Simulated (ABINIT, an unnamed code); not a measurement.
# Quasiparticle gap of Ca2H6Os (Fm-3m) in ABINIT, part 3 of 3

Wanted: ground state, empty states, screening and self-energy for Ca2H6Os (Fm-3m).

ABINIT 10.8.3.22 (patched build); PBEsol and many-body steps on it, plane waves. Known limits of the many-body steps: not at the basis limit; no spin polarisation; d states lean on the start; no spin-orbit coupling; coarse k mesh.

So far. Step 4 (Empty states on the mesh, 2×2×2 mesh, 190 bands): On this mesh the gap is 2.604 eV. Step 5 (Screening, 2×2×2 mesh, 174 bands, screening to 176.9 eV): Local fields lower ε∞ by 17 %. On a Γ-centred mesh this coarse the value itself is usually too large, while a short band sum pulls it down.

## 6. Self-energy, 2×2×2 mesh, 174 bands, screening to 176.9 eV

The self-energy is evaluated for the states that the input lists, and the levels follow from it, in one-shot runs by the linearised quasiparticle equation.

This step: G0W0 on PBEsol, plane waves, norm-conserving pseudopotentials.

Input file run.abi:

```
acell 3*1.0 Angstrom
rprim 
  -0.000000000000 3.614821300000 3.614821300000
  3.614821300000 -0.000000000000 3.614821300000
  3.614821300000 3.614821300000 -0.000000000000
ntypat 3
znucl 20 1 76
natom 9
typat 1 1 2 2 2 2 2 2 3
xred 
  0.250000000000 0.250000000000 0.250000000000
  0.750000000000 0.750000000000 0.750000000000
  0.762819760000 0.237180240000 0.237180240000
  0.237180240000 0.762819760000 0.762819760000
  0.237180240000 0.762819760000 0.237180240000
  0.762819760000 0.237180240000 0.762819760000
  0.237180240000 0.237180240000 0.762819760000
  0.762819760000 0.762819760000 0.237180240000
  0.000000000000 0.000000000000 0.000000000000
pp_dirpath "pseudos"
pseudos "Ca.upf, H.upf, Os.upf"
ecut 33
ngkpt 2 2 2
nshiftk 1
shiftk 0 0 0
kptopt 1
chksymbreak 0
istwfk *1
occopt 1
irdwfk 1
optdriver 4
nband 174
gwcalctyp 0
ecutsigx 33
symsigma 1
nkptgw 2
kptgw 
  0.5000000000 0.5000000000 0.0000000000
  0.0000000000 0.0000000000 0.0000000000
bdgw 
  20 23
  19 23
ecuteps 6.5
irdscr 1
ppmodel 1
indata_prefix "in"
outdata_prefix "out"
tmpdata_prefix "tmp"
```

The run is started by

```sh
$ abinit run.abi > log
```

Numbers of over 12 decimals in the logs are rounded to 6 here.

The log of the run:

```text
.Version 10.8.3.22 of ABINIT. v10.8.2 released Aug 2026.

 Symmetries : space group Fm -3 m (#225); Bravais cF (face-center cubic)
[... echo of the input left out ...]
== DATASET  1 ==================================================================
-   mpi_nproc: 1, omp_nthreads: -1 (-1 if OMP is not activated)

--- !DatasetInfo
iteration_state: {dtset: 1, }
dimensions: {natom: 9, nkpt: 3, mband: 174, nsppol: 1, nspinor: 1, nspden: 1, mpw: 5817, }
cutoff_energies: {ecut:  33.0, pawecutdg:  -1.0, }
electrons: {nelect:   4.20000000E+01, charge:   0.00000000E+00, occopt:   1.00000000E+00, tsmear:   1.00000000E-02, }

 SIGMA: Calculation of the GW corrections

 Based on a program developped by R.W. Godby, V. Olevano, G. Onida, and L. Reining.
 Incorporated in ABINIT by V. Olevano, G.-M. Rignanese, and M. Torrent.
.Using double precision arithmetic ; gwpc =  8

[... cell and pseudopotentials left out ...]
--------------------------------------------------------------------------------

 ==== K-mesh for the wavefunctions ====
 Number of points in the irreducible wedge :     3
[... list of points left out ...]
 Together with 48 symmetry operations and time-reversal symmetry
 yields     8 points in the full Brillouin Zone.

 ==== Q-mesh for screening function ====
 Number of points in the irreducible wedge :     3
[... list of points left out ...]
 Together with 48 symmetry operations and time-reversal symmetry
 yields     8 points in the full Brillouin Zone.

 vcoul_init : cutoff-mode = AUXILIARY_FUNCTION
 q-points for optical limit:   1
     1)      0.000010    0.000020    0.000030
 setmesh: FFT mesh size selected  =    50x   50x   50
          total number of points  =       125000

 Number of electrons calculated from density =   42.0000; Expected =   42.0000
 average of density, n =  0.065881
 r_s =    1.5360
 omega_plasma =   24.7592 [eV]

 === KS Band Gaps ===
  >>>> For spin  1
   Minimum direct gap =   2.6043 [eV], located at k-point      :   0.5000  0.5000  0.0000
   Fundamental gap    =   2.6043 [eV], Top of valence bands at :   0.5000  0.5000  0.0000
                                       Bottom of conduction at :   0.5000  0.5000  0.0000
 SIGMA fundamental parameters:
 PLASMON POLE MODEL  1
 number of plane-waves for SigmaX                 5817
 number of plane-waves for SigmaC and W            531
 number of plane-waves for wavefunctions          5817
 number of bands                                   174
 number of independent spin polarizations            1
 number of spinorial components                      1
 number of k-points in IBZ                           3
 number of q-points in IBZ                           3
 number of symmetry operations                      48
 number of k-points in BZ                            8
 number of q-points in BZ                            8
 number of frequencies for dSigma/dE                 9
 frequency step for dSigma/dE [eV]                0.25
 number of omega for Sigma on real axis              0
 max omega for Sigma on real axis  [eV]           0.00
 zcut for avoiding poles [eV]                     0.10

 EPSILON^-1 parameters (SCR file):
 dimension of the eps^-1 matrix on file            531
 dimension of the eps^-1 matrix used               531
 number of plane-waves for wavefunctions          5817
 number of bands                                   174
 number of q-points in IBZ                           3
 number of frequencies                               2
 number of real frequencies                          1
 number of imag frequencies                          1

 matrix elements of self-energy operator (all in [eV])

 Perturbative Calculation

--- !SelfEnergy_ee
iteration_state: {dtset: 1, }
kpoint     : [   0.500,    0.500,    0.000, ]
spin       : 1
KS_gap     :    2.604
QP_gap     :    3.878
Delta_QP_KS:    1.274
data: !SigmaeeData |
     Band     E0 <VxcDFT>   SigX SigC(E0)      Z dSigC/dE  Sig(E)    E-E0       E
       20   4.616 -17.054 -19.640   2.682   0.792  -0.262 -16.978   0.076   4.693
       21   4.616 -17.054 -19.640   2.682   0.792  -0.262 -16.978   0.076   4.693
       22   7.221 -13.746  -8.661  -3.447   0.824  -0.214 -12.396   1.350   8.571
       23   8.171 -12.329  -6.155  -4.150   0.828  -0.208 -10.654   1.675   9.846

--- !SelfEnergy_ee
iteration_state: {dtset: 1, }
kpoint     : [   0.000,    0.000,    0.000, ]
spin       : 1
KS_gap     :    4.543
QP_gap     :    6.504
Delta_QP_KS:    1.961
data: !SigmaeeData |
     Band     E0 <VxcDFT>   SigX SigC(E0)      Z dSigC/dE  Sig(E)    E-E0       E
       19   4.447 -16.649 -19.388   2.697   0.792  -0.262 -16.682  -0.033   4.413
       20   4.447 -16.649 -19.388   2.697   0.792  -0.262 -16.682  -0.033   4.413
       21   4.447 -16.649 -19.388   2.697   0.792  -0.262 -16.682  -0.033   4.413
       22   8.990 -14.735  -8.063  -4.308   0.815  -0.226 -12.807   1.928  10.918
       23   8.990 -14.735  -8.063  -4.308   0.815  -0.226 -12.807   1.928  10.918

== END DATASET(S) ==============================================================
================================================================================

 -outvars: echo values of variables after computation  --------
           etotal      0.0000000000E+00
            nband         174
             nkpt           3
          spgroup         225
 [... the other variables as echoed above ...]

 Calculation completed.
```

This step gave:

| Item | Value |
| --- | --- |
| G0W0 gap on the points computed | 3.878 eV |
| starting gap on the mesh | 2.604 eV |
| k of the valence top | 0.5, 0.5, 0 |
| k of the conduction bottom | 0.5, 0.5, 0 |
| Z at the valence top | 0.792 |
| Z at the conduction bottom | 0.824 |
| least direct G0W0 gap on the computed points | 3.878 eV |

The gap on the mesh goes from 2.60 eV to 3.88 eV, a correction of +1.27 eV.

Limits: finite bands, cutoff and mesh; no spin polarisation; d states lean on the start; no spin-orbit coupling; coarse k mesh. v1 is the top filled band, c1 the lowest empty one. Levels before and after the correction, in eV, zero at the valence-band top of each column:

```
           conduction bottom  valence top
Kohn-Sham               2.60         0.00
     G0W0               3.88         0.00
```

```
                       level  energy (eV)
Kohn-Sham  (0.5 0.5 0) v2-v1        0.000
Kohn-Sham     (0.5 0.5 0) c1        2.604
Kohn-Sham     (0.5 0.5 0) c2        3.554
     G0W0  (0.5 0.5 0) v2-v1        0.000
     G0W0     (0.5 0.5 0) c1        3.878
     G0W0     (0.5 0.5 0) c2        5.153
```

## 8. Summary of results

```
PBEsol gap           : 2.60 eV, indirect (only 9 meV under the direct gap)
G0W0 gap on the mesh : 3.88 eV
GW settings          : 2×2×2 mesh, 174 bands, screening to 176.9 eV, Godby-Needs plasmon pole
known limits         : not at the basis limit; no spin polarisation; d states lean on the start; no spin-orbit coupling; coarse k mesh
```

**Reading.** G0W0 moves the gap on the mesh from 2.60 eV to 3.88 eV (+1.27 eV), with Z of 0.79 and 0.82 at the edges. Local fields lower the RPA ε∞ on this mesh from 5.74 to 4.74; a Γ-centred mesh this coarse tends to raise both, most where the direct gap is narrow, while a short band sum lowers them. Only 2 of the mesh's irreducible points were corrected, so a valley elsewhere could overtake. Bands and cutoff are finite, so the gap is not at the basis limit. The miss can reach some tenths of an eV and take either sign; the mesh is an error of its own. In the G0W0 run levels were corrected at 2 k points alone, so a gap called «on the mesh» is the least over those, and an edge elsewhere would be missed. The 2×2×2 mesh is coarse for this cell, which bears on the long-range parts of exchange and screening. The runs have no spin polarisation. For a closed low-spin shell that is the natural state; where a d or f shell is open it is a constraint, and the gap is then not the crystal's own. With d states at the gap, one-shot GW leans hard on its start. The many-body steps are scalar-relativistic: spin-orbit coupling is not in them.

[Paths, hosts, dates, memory and timing lines, banners, echoed tables and standing remarks are left out of the program output.]

[Logs are printed without paths, hosts, clocks, repeated set-up lines and the standing remarks that a program may print on its own settings, such as how far it seeks lower states.]

[Runs of the session that timed out or met a known fault of the program may be left out.]

[Hosts, paths, dates, database ids (printed as entryN), source tags and the programs' standing remarks are cut or masked in the printed files.]

[G0W0 gaps are taken among the corrected bands and points alone; a level outside them can change the order at an edge.]

[Where the unnamed code stands beside ABINIT at settings called matched, ABINIT's density can come from a denser mesh and the files from another edition; pairs whose starting gaps differed by over 0.03 eV were left out, so agreement reads better than it is.]
